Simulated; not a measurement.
# H_i (bond centre, by O) in SrO (Fm-3m), charge +1

How does the lattice of SrO (Fm-3m) respond to H_i (bond centre, by O) at charge +1, and which states lie at the filling edge? The model is a cell of 54 host atoms with 1 H put in.

Main program and level: unnamed code; plane-wave PAW DFT, r2SCAN and PBEsol; relaxation and single points of a defect supercell at fixed charge in a uniform background.

## 1. Set-up

The cell holds 55 atoms: 27 Sr, 27 O and 1 H. Cell: a = 10.947 Å, b = 10.947 Å, c = 10.947 Å, α = 60.0°, β = 60.0°, γ = 60.0°. It derives from SrO (space group Fm-3m). Nearest the centre at fractional (0.583, 0.583, 0.417): H55 at 0.00 Å, Sr27 at 1.29 Å, O52 at 1.29 Å, O34 at 2.88 Å, O36 at 2.88 Å, O46 at 2.88 Å, O48 at 2.88 Å, Sr31 at 2.88 Å. The cell carries charge +1.

Structure file:

```xyz
55
Lattice="0.0000 7.7404 7.7404 7.7404 0.0000 7.7404 7.7404 7.7404 0.0000" Properties=species:S:1:pos:R:3 pbc="T T T"
Sr    2.5801    2.5801    2.5801
O     0.0000    0.0000    0.0000
Sr    5.1603    5.1603    2.5801
O     2.5801    2.5801    0.0000
Sr    7.7404    7.7404    2.5801
O     5.1603    5.1603    0.0000
Sr    5.1603    2.5801    5.1603
O     2.5801    0.0000    2.5801
Sr    7.7404    5.1603    5.1603
O     5.1603    2.5801    2.5801
Sr   10.3205    7.7404    5.1603
O     7.7404    5.1603    2.5801
Sr    7.7404    2.5801    7.7404
O     5.1603    0.0000    5.1603
Sr   10.3205    5.1603    7.7404
O     7.7404    2.5801    5.1603
Sr   12.9007    7.7404    7.7404
O    10.3205    5.1603    5.1603
Sr    2.5801    5.1603    5.1603
O     0.0000    2.5801    2.5801
Sr    5.1603    7.7404    5.1603
O     2.5801    5.1603    2.5801
Sr    7.7404   10.3205    5.1603
O     5.1603    7.7404    2.5801
Sr    5.1603    5.1603    7.7404
O     2.5801    2.5801    5.1603
Sr    7.7404    7.7404    7.7404
O     5.1603    5.1603    5.1603
Sr   10.3205   10.3205    7.7404
O     7.7404    7.7404    5.1603
Sr    7.7404    5.1603   10.3205
O     5.1603    2.5801    7.7404
Sr   10.3205    7.7404   10.3205
O     7.7404    5.1603    7.7404
Sr   12.9007   10.3205   10.3205
O    10.3205    7.7404    7.7404
Sr    2.5801    7.7404    7.7404
O     0.0000    5.1603    5.1603
Sr    5.1603   10.3205    7.7404
O     2.5801    7.7404    5.1603
Sr    7.7404   12.9007    7.7404
O     5.1603   10.3205    5.1603
Sr    5.1603    7.7404   10.3205
O     2.5801    5.1603    7.7404
Sr    7.7404   10.3205   10.3205
O     5.1603    7.7404    7.7404
Sr   10.3205   12.9007   10.3205
O     7.7404   10.3205    7.7404
Sr    7.7404    7.7404   12.9007
O     5.1603    5.1603   10.3205
Sr   10.3205   10.3205   12.9007
O     7.7404    7.7404   10.3205
Sr   12.9007   12.9007   12.9007
O    10.3205   10.3205   10.3205
H     7.7404    7.7404    9.0305
```

Known beforehand: the electronic dielectric constant, 3.86, and the static one, 21.43, computed on the host (DFPT, PBEsol, on the r2SCAN cell), and a cell off the functional's own equilibrium shifts the ionic part.

The cell's shortest repeat is 10.9 Å.

## 2. Relaxing the atoms, r2SCAN

Each atom starts 0.05 Å or so off its site in a random direction: a symmetric start keeps its symmetry, and would miss off-centre moves and Jahn–Teller distortions. Forces are taken at one point at (¼, ¼, ¼). The cell holds 1 electron fewer than the neutral one, with a uniform background that keeps it neutral on the whole.

qp1.relax/input.yaml reads:

```yaml
crystal:
  lattice:
    - [0.0, 2.58013597, 2.58013597]
    - [2.58013597, 0.0, 2.58013597]
    - [2.58013597, 2.58013597, 0.0]
  atoms:
    - { symbol: Sr, position: [0.5, 0.5, 0.5] }
    - { symbol: O, position: [0.0, 0.0, 0.0] }
  supercell: [3, 3, 3]
  defects:
    - { interstitial: { symbol: H, position: [0.583333, 0.583333, 0.416667] } }
total_charge: 1
basis:
  ecutwfc: 500
  xc_grid: 2
hamiltonian:
  xc: r2scan
  pseudopotentials: { kind: paw, paw: { folder: soft_1 } }
kpoints:
  mp_grid: { grid: [1, 1, 1], shift: [0.25, 0.25, 0.25] }
scf:
  occupations: { method: fixed }
  max_iter: 60
output:
  forces: true
  charged_corrections: { epsilon: 3.86, static_epsilon: 21.43 }
relax:
  f_tol: 0.02
  max_steps: 80
  random_displacement: { amplitude: 0.05, seed: 1768 }
checkpoint:
  write: "../qp1.relax.run"
  compress: false
  write_wavefunctions: true
  write_every: 100000
```

Run with:

```console
$ dft run input.yaml --threads 4 --pin off --max-ram 15073MiB --backend cpu --events-out ev --progress --plain --runs-dir out
```

Numbers of over 12 decimals in the logs are rounded to 6 here.

What it wrote:

```text
[... repeated set-up lines and file paths are left out, and long positions are rounded to six places ...]
Engine: dft, aarch64-unknown-linux-gnu
Pseudopotentials: kind: paw
Pseudopotential: Sr, paw, valence charge 10, recommended cutoff 500 eV (meta_gga), soft_1/Sr.paw
Pseudopotential: O, paw, valence charge 6, recommended cutoff 500 eV (meta_gga), soft_1/O.paw
Pseudopotential: H, paw, valence charge 1, recommended cutoff 500 eV (meta_gga), soft_1/H.paw
Functional definition: r2SCAN
  parameter k0 = 0.174
  parameter k1 = 0.065
  parameter a1 = 4.9479
  exchange = r2scan_x(k0 = k0, k1 = k1, a1 = a1)
  correlation = r2scan_c
Crystal: 55 atoms, lattice volume = 927.516 Å³
Basis set: ecut = 500 eV, 23505 PW (Γ), exchange–correlation on 160×160×160 points (8 copies of the dense FFT grid, shifted against one another)
Bands: 271, of which v1, the nominal top of the filled ones, is band 216 counted from 1 (215 counted from 0)
Symmetry: 1 space group operations
k-points: 1
Non-local potential: Sr, projectors of the file, l = 0: 3, l = 1: 2, l = 2: 2
Non-local potential: O, projectors of the file, l = 0: 2, l = 1: 2, l = 2: 1
Non-local potential: H, projectors of the file, l = 0: 2, l = 1: 1
PAW form: soft (Blöchl's): semilocal exchange-correlation on the pseudo side does not see the compensation charge
PAW frozen core: Sr, regenerated for the run's functional (the file was generated under x = pbe(κ = 0.804, μ = 0.219515), c = pbe(β = 0.066725))
PAW frozen core: O, regenerated for the run's functional (the file was generated under x = pbe(κ = 0.804, μ = 0.219515), c = pbe(β = 0.066725))
PAW one-centre angular grid: Sr, 302 points (default); XC on 160 Gauss nodes
PAW one-centre angular grid: O, 302 points (default); XC on 160 Gauss nodes
PAW one-centre angular grid: H, 302 points (default); XC on 160 Gauss nodes
Initial density: superposition of atomic densities (chi_scale 0.1, normalization cell, long waves kept (reshape's long-wave potential 0.05 eV rms))
Initial wavefunctions: pseudopotential atomic-orbital guess
Functional: x = r2scan, c = r2scan; τ floored in thin density (d = 2e-4 eV/Å³)
SCF iter   1: F=—  HF=-111450.015431 eV  |F-HF|=—  |Δ(HF+E_count)|=         —  Δρ=7.32e-2  dr2=4.09e1  dr2_τ=1.97e0  ethr=3.10e-3  ⟨swp⟩=7.0  Hψ=1092  notcnv=0  defer=55
preconditioner: auto → Resta (q_TF=auto, 2.402 Å⁻¹)  ε∞=3.1  [insulator: Δε(μ)=3.380 eV  Ē_g=16.262 eV  n_scr=228 (ndim 8)  ℏωp=23.7 eV  f_vac=0.000  ε∞_Penn≈3.1]
SCF iter   2: F=—  HF=-111448.798840 eV  |F-HF|=—  |Δ(HF+E_count)|=    1.22e0  Δρ=3.01e-2  dr2=1.08e1  dr2_τ=1.29e0  ethr=3.10e-3  ⟨swp⟩=9.0  Hψ=594  notcnv=0  defer=52
SCF iter   3: F=—  HF=-111448.509690 eV  |F-HF|=—  |Δ(HF+E_count)|=   2.89e-1  Δρ=1.61e-2  dr2=2.58e0  dr2_τ=1.48e-1  ethr=2.50e-3  ⟨swp⟩=5.0  Hψ=388  notcnv=0  defer=51
SCF iter   4: F=—  HF=-111449.208395 eV  |F-HF|=—  |Δ(HF+E_count)|=   6.99e-1  Δρ=4.66e-3  dr2=2.15e-1  dr2_τ=1.48e-2  ethr=5.98e-4  ⟨swp⟩=5.0  Hψ=382  notcnv=0  defer=53
SCF iter   5: F=—  HF=-111449.243403 eV  |F-HF|=—  |Δ(HF+E_count)|=   3.50e-2  Δρ=2.02e-3  dr2=3.25e-2  dr2_τ=3.25e-3  ethr=4.98e-5  ⟨swp⟩=6.0  Hψ=608  notcnv=0  defer=53
SCF iter   6: F=—  HF=-111449.238299 eV  |F-HF|=—  |Δ(HF+E_count)|=   5.10e-3  Δρ=4.17e-4  dr2=9.25e-4  dr2_τ=1.92e-4  ethr=7.52e-6  ⟨swp⟩=4.0  Hψ=482  notcnv=0  defer=53
SCF iter   7: F=—  HF=-111449.240862 eV  |F-HF|=—  |Δ(HF+E_count)|=   2.56e-3  Δρ=1.79e-4  dr2=2.29e-4  dr2_τ=3.65e-5  ethr=2.14e-7  ⟨swp⟩=2.0  Hψ=412  notcnv=0  defer=53
SCF iter   8: F=-111449.240849 eV  HF=-111449.240846 eV  |F-HF|=3.38e-6  |Δ(HF+E_count)|=   1.59e-5  Δρ=3.91e-5  dr2=8.98e-6  dr2_τ=4.84e-6  ethr=2.31e-9  ⟨swp⟩=4.0  Hψ=1193  notcnv=0
SCF 1 converged in 8 iterations: F = -111449.240849 eV  dr2 = 8.98e-6
  greatest PAW one-centre occupation: 0.989 electrons in one spin orbital (limit 2), on the Sr atom at site 44 (counted from 0), in its partial waves of l = 0
relax step   1: F+E_penalty+E_count = -111449.24084912 eV  Δ(F+E_penalty+E_count) = +0.000e0 eV  max|allowed force component| = 1.742e1 eV/Å  Δτ_max = 0.0000 Å  (8 SCF iters, dr2 threshold 1.00e-5 eV, accepted)
[... the SCF cycles and remarks between the steps are left out from here to the last step ...]
relax step   2: F+E_penalty+E_count = -111453.33480253 eV  Δ(F+E_penalty+E_count) = -4.094e0 eV  max|allowed force component| = 1.048e1 eV/Å  Δτ_max = 0.1940 Å  (6 SCF iters, dr2 threshold 1.00e-4 eV, accepted)
relax step   3: F+E_penalty+E_count = -111454.64228080 eV  Δ(F+E_penalty+E_count) = -1.307e0 eV  max|allowed force component| = 7.355e0 eV/Å  Δτ_max = 0.1928 Å  (6 SCF iters, dr2 threshold 1.00e-4 eV, accepted)
relax step   4: F+E_penalty+E_count = -111455.35610167 eV  Δ(F+E_penalty+E_count) = -7.138e-1 eV  max|allowed force component| = 1.794e0 eV/Å  Δτ_max = 0.1908 Å  (5 SCF iters, dr2 threshold 1.00e-4 eV, accepted)
relax step   5: F+E_penalty+E_count = -111455.55114591 eV  Δ(F+E_penalty+E_count) = -1.950e-1 eV  max|allowed force component| = 3.249e-1 eV/Å  Δτ_max = 0.2000 Å  (6 SCF iters, dr2 threshold 1.00e-4 eV, accepted)
relax step   6: F+E_penalty+E_count = -111455.59637930 eV  Δ(F+E_penalty+E_count) = -4.523e-2 eV  max|allowed force component| = 2.581e-1 eV/Å  Δτ_max = 0.1684 Å  (6 SCF iters, dr2 threshold 6.60e-6 eV, accepted)
relax step   7: F+E_penalty+E_count = -111455.61651184 eV  Δ(F+E_penalty+E_count) = -2.013e-2 eV  max|allowed force component| = 1.364e0 eV/Å  Δτ_max = 0.1962 Å  (6 SCF iters, dr2 threshold 4.16e-6 eV, accepted)
relax step   8: F+E_penalty+E_count = -111455.68867117 eV  Δ(F+E_penalty+E_count) = -7.216e-2 eV  max|allowed force component| = 2.773e-1 eV/Å  Δτ_max = 0.2000 Å  (6 SCF iters, dr2 threshold 1.00e-4 eV, accepted)
relax step   9: F+E_penalty+E_count = -111455.69608996 eV  Δ(F+E_penalty+E_count) = -7.419e-3 eV  max|allowed force component| = 1.387e-2 eV/Å  Δτ_max = 0.0750 Å  (6 SCF iters, dr2 threshold 4.81e-6 eV, accepted)
iter 1 solved again at ethr=4.13e-10 eV; its pass at ethr=3.10e-3 eV (dr2=1.78e-6 eV) is discarded
SCF iter   1: F=—  HF=-111455.696090 eV  |F-HF|=—  |Δ(HF+E_count)|=         —  Δρ=1.69e-5  dr2=1.79e-6  dr2_τ=2.85e-7  ethr=4.13e-10  ⟨swp⟩=1.0  Hψ=654  notcnv=0  defer=52
SCF iter   2: F=—  HF=-111455.696090 eV  |F-HF|=—  |Δ(HF+E_count)|=   3.17e-7  Δρ=8.70e-6  dr2=4.84e-7  dr2_τ=5.55e-8  ethr=4.13e-10  ⟨swp⟩=3.0  Hψ=413  notcnv=0  defer=52
SCF iter   3: F=—  HF=-111455.696090 eV  |F-HF|=—  |Δ(HF+E_count)|=   1.76e-7  Δρ=4.55e-6  dr2=1.67e-7  dr2_τ=1.10e-8  ethr=1.12e-10  ⟨swp⟩=2.0  Hψ=412  notcnv=0  defer=52
SCF iter   4: F=-111455.696091 eV  HF=-111455.696091 eV  |F-HF|=3.26e-9  |Δ(HF+E_count)|=   8.77e-8  Δρ=1.02e-6  dr2=6.25e-9  dr2_τ=8.30e-10  ethr=2.31e-11  ⟨swp⟩=5.0  Hψ=898  notcnv=0
SCF 10 converged in 4 iterations: F = -111455.696091 eV  dr2 = 6.25e-9
relax step  10: F+E_penalty+E_count = -111455.69609050 eV  Δ(F+E_penalty+E_count) = -5.457e-7 eV  max|allowed force component| = 1.282e-2 eV/Å  Δτ_max = 0.0000 Å  (4 SCF iters, accepted)
NSCF: frozen V_eff on 1 k-points
the band table was solved once a step of the walk had ended and its energy, with any forces and stress, was formed, with the checks that follow a solve (1451 applications of the Hamiltonian). They found nothing against the state; [...]
iter 1 solved again at ethr=1.46e-12 eV; its pass at ethr=3.10e-3 eV (dr2=6.29e-9 eV) is discarded
SCF iter   1: F=—  HF=-111455.696091 eV  |F-HF|=—  |Δ(HF+E_count)|=         —  Δρ=1.02e-6  dr2=6.21e-9  dr2_τ=8.26e-10  ethr=1.46e-12  ⟨swp⟩=2.0  Hψ=966  notcnv=0
SCF iter   2: F=-111455.696091 eV  HF=-111455.696091 eV  |F-HF|=4.37e-11  |Δ(HF+E_count)|=  6.40e-10  Δρ=3.61e-7  dr2=8.91e-10  dr2_τ=1.67e-10  ethr=1.44e-12  ⟨swp⟩=4.0  Hψ=683  notcnv=0
SCF 11 converged in 2 iterations: F = -111455.696091 eV  dr2 = 8.91e-10
NSCF: frozen V_eff on 1 k-points
the band table was solved once a step of the walk had ended and its energy, with any forces and stress, was formed, with the checks that follow a solve (967 applications of the Hamiltonian). They found nothing against the state; [...]
SCF converged after 2 iterations
Free energy (F): -111455.696091 eV
Harris-Foulkes:  -111455.696091 eV  (|F-HF|=4.37e-11)
Internal energy: -111455.696091 eV  (E = F + TS)
E sigma→0 (E₀):  -111455.696091 eV
Fermi energy:    7.510567 eV
--- Per-component energies (eV) ---
  E_band       = -1926.817251
  E_kinetic    = 10956.281069
  E_local      = -23986.026068  (includes V_loc(G=0)·N_el)
  E_nonlocal   = 7673.320895
  E_hartree    = 6414.979000
  E_xc         = -6429.544269
  E_vxc        = -7449.103642  (∫ρ·V_xc dr)
  E_paw        = -77660.760702  (= ΣΔE_a)
  E_vpaw       = -2378.600715  (= ΣTr[D̂ρ^β])
  E_aug_tail   = 0.007455  (compensation charges beyond the density's cutoff)
  E_vtau       = 427.345467  (kinetic-family band-sum trace: ∫τ·v_τ [+ j·A + Jᵃ·Aᵃ] dr)
  E_ewald      = -28419.148083
  E_core_change = -4.805388  (= ΣΔE_core)
  E_smearing   = -0.000000  (= −TS)
  E_closure    = -0.000000  (closes the sum)
  E_deformation_potential = 18.614912  (in the stress; not in F)
  Σ components = -111455.696091   (vs F -111455.696091, Δ=0.00e0)
--- Forces (eV/Å), atoms counted from 1 ---
  atom   1  Sr     0.00085473     0.00073832     0.00005378
  atom   2  O     -0.00078991    -0.00139965     0.00260810
  [... 24 atoms left out ...]
  atom  27  Sr    -0.00282923    -0.00376886     0.01286571
  [... 3 atoms left out ...]
  atom  31  Sr    -0.00004795     0.00940835    -0.00034769
  [... 1 atom left out ...]
  atom  33  Sr    -0.01168260    -0.00031469     0.00466025
  atom  34  O      0.00043924    -0.00161179     0.00153500
  [... 1 atom left out ...]
  atom  36  O      0.00849216    -0.00233104    -0.00782502
  [... 6 atoms left out ...]
  atom  43  Sr     0.00820495     0.00026419    -0.00081788
  [... 2 atoms left out ...]
  atom  46  O     -0.00094192     0.00050173     0.00219400
  [... 1 atom left out ...]
  atom  48  O     -0.00361684     0.00872797    -0.00746304
  [... 3 atoms left out ...]
  atom  52  O     -0.01246994    -0.01018409     0.00602351
  [... 2 atoms left out ...]
  atom  55  H      0.00868492     0.00553079     0.00414113
  max |Σ_I F_I| component: 4.28e-3 eV/Å
--- Charged-cell corrections in eV (Makov–Payne, q = +1.000 e, ε = 21.430) ---
  F (periodic)     = -111455.696091  (uncorrected; the corrections below are reported, never added to it)
  E_corr1          = +0.099502  (monopole, q²α_M/2εL)
  F Makov-Payne    = -111455.596588  (F + E_corr1; no measured alignment; for a localised charge, not one spread in a band: unchecked)
  no potential alignment in this run, which stands beside a crystal: run the host's input off dft write-host-input, and read the two finished runs by dft place-levels (neither reads a slab, a wire or a sheet, whose cell leaves a vacuum)
--- Band table (eV) ---
  k-point 0: bands = ["-25.8753", "-25.8429", "-25.8375", "-25.8285", [... 263 left out ...] "15.5698", "15.6019", "15.6066", "15.9054"]
--- Relaxed structure (10 steps of the walk, 10 accepted, 0 SCFs on fresh bases) ---
  F+E_penalty+E_count = -111455.69609050 eV   max|allowed force component| = 1.282e-2 eV/Å
  atoms:
    - { symbol: Sr, position: [0.165780, 0.166787, 0.166366] }
    - { symbol: O, position: [-0.001914, -0.000932, 9.82132785372809e-5] }
    [... 24 atoms left out ...]
    - { symbol: Sr, position: [0.487162, 0.488218, 0.506001] }
    [... 3 atoms left out ...]
    - { symbol: Sr, position: [0.493248, 0.837794, 0.162911] }
    [... 1 atom left out ...]
    - { symbol: Sr, position: [0.487534, 0.849955, 0.505819] }
    - { symbol: O, position: [0.333358, 0.665745, 0.332664] }
    [... 1 atom left out ...]
    - { symbol: O, position: [0.338437, 0.667196, 0.658862] }
    [... 6 atoms left out ...]
    - { symbol: Sr, position: [0.836789, 0.494269, 0.162938] }
    [... 2 atoms left out ...]
    - { symbol: O, position: [0.664720, 0.334382, 0.332680] }
    [... 1 atom left out ...]
    - { symbol: O, position: [0.666154, 0.339556, 0.658835] }
    [... 3 atoms left out ...]
    - { symbol: O, position: [0.665312, 0.666440, 0.333853] }
    [... 2 atoms left out ...]
    - { symbol: H, position: [0.629316, 0.629897, 0.441179] }
```

Elapsed: 3.4 min, on 4 threads of Arm Neoverse V1, shared host; peak memory 2.3 GiB.

Relaxation path:

| step | energy less that of the first step (eV) | largest force component (eV/Å) |
| --- | --- | --- |
| 1 | 0.0000 | 17.4230 |
| 2 | -4.0940 | 10.4753 |
| 3 | -5.4014 | 7.3553 |
| 4 | -6.1153 | 1.7945 |
| 5 | -6.3103 | 0.3249 |
| 6 | -6.3555 | 0.2581 |
| 7 | -6.3757 | 1.3635 |
| 8 | -6.4478 | 0.2773 |
| 9 | -6.4552 | 0.0139 |
| 10 | -6.4552 | 0.0128 |

The atoms that moved most (Å, from the sites as typed, ahead of the random displacement, the mean shift of all atoms taken out):

| atom | dx | dy | dz | length |
| --- | --- | --- | --- | --- |
| H55 | 0.545 | 0.549 | 0.710 | 1.050 |
| Sr27 | -0.050 | -0.050 | -0.197 | 0.209 |
| Sr45 | -0.049 | 0.170 | 0.026 | 0.179 |
| Sr33 | 0.169 | -0.049 | 0.026 | 0.178 |
| O54 | -0.059 | -0.059 | -0.004 | 0.083 |
| Sr31 | 0.001 | -0.078 | -0.024 | 0.082 |
| Sr43 | -0.078 | 0.001 | -0.024 | 0.082 |
| O48 | -0.017 | -0.062 | 0.038 | 0.074 |

The largest force component ends at 0.0128 eV/Å, within the tolerance of 0.02 eV/Å. The energy fell by 6.46 eV, counted from the randomly displaced start.

Neighbours of H55 at the end:

| atom | distance (Å) |
| --- | --- |
| O52 | 0.959 |
| Sr27 | 2.353 |
| Sr45 | 2.359 |
| Sr33 | 2.362 |
| O48 | 2.837 |
| O36 | 2.841 |
| O54 | 2.851 |
| Sr43 | 3.297 |
| Sr31 | 3.300 |
| Sr49 | 3.307 |

Among the atoms that came to bonding distance: O52–H55 0.96 Å (from 1.29).

(Continued in part 2 of 2.)

[Logs are printed without paths, hosts, clocks, repeated set-up lines and the standing remarks that a program may print on its own settings, such as how far it seeks lower states.]

[Hosts, paths, dates, database ids (printed as entryN), source tags and the programs' standing remarks are cut or masked in the printed files.]

[A defect's name tells the site on which it was built; relaxed atoms can leave that site.]

[For some hosts the program warned that the k-mesh of the response run may be too coarse for force constants and the static dielectric constant; such warnings are not shown here.]
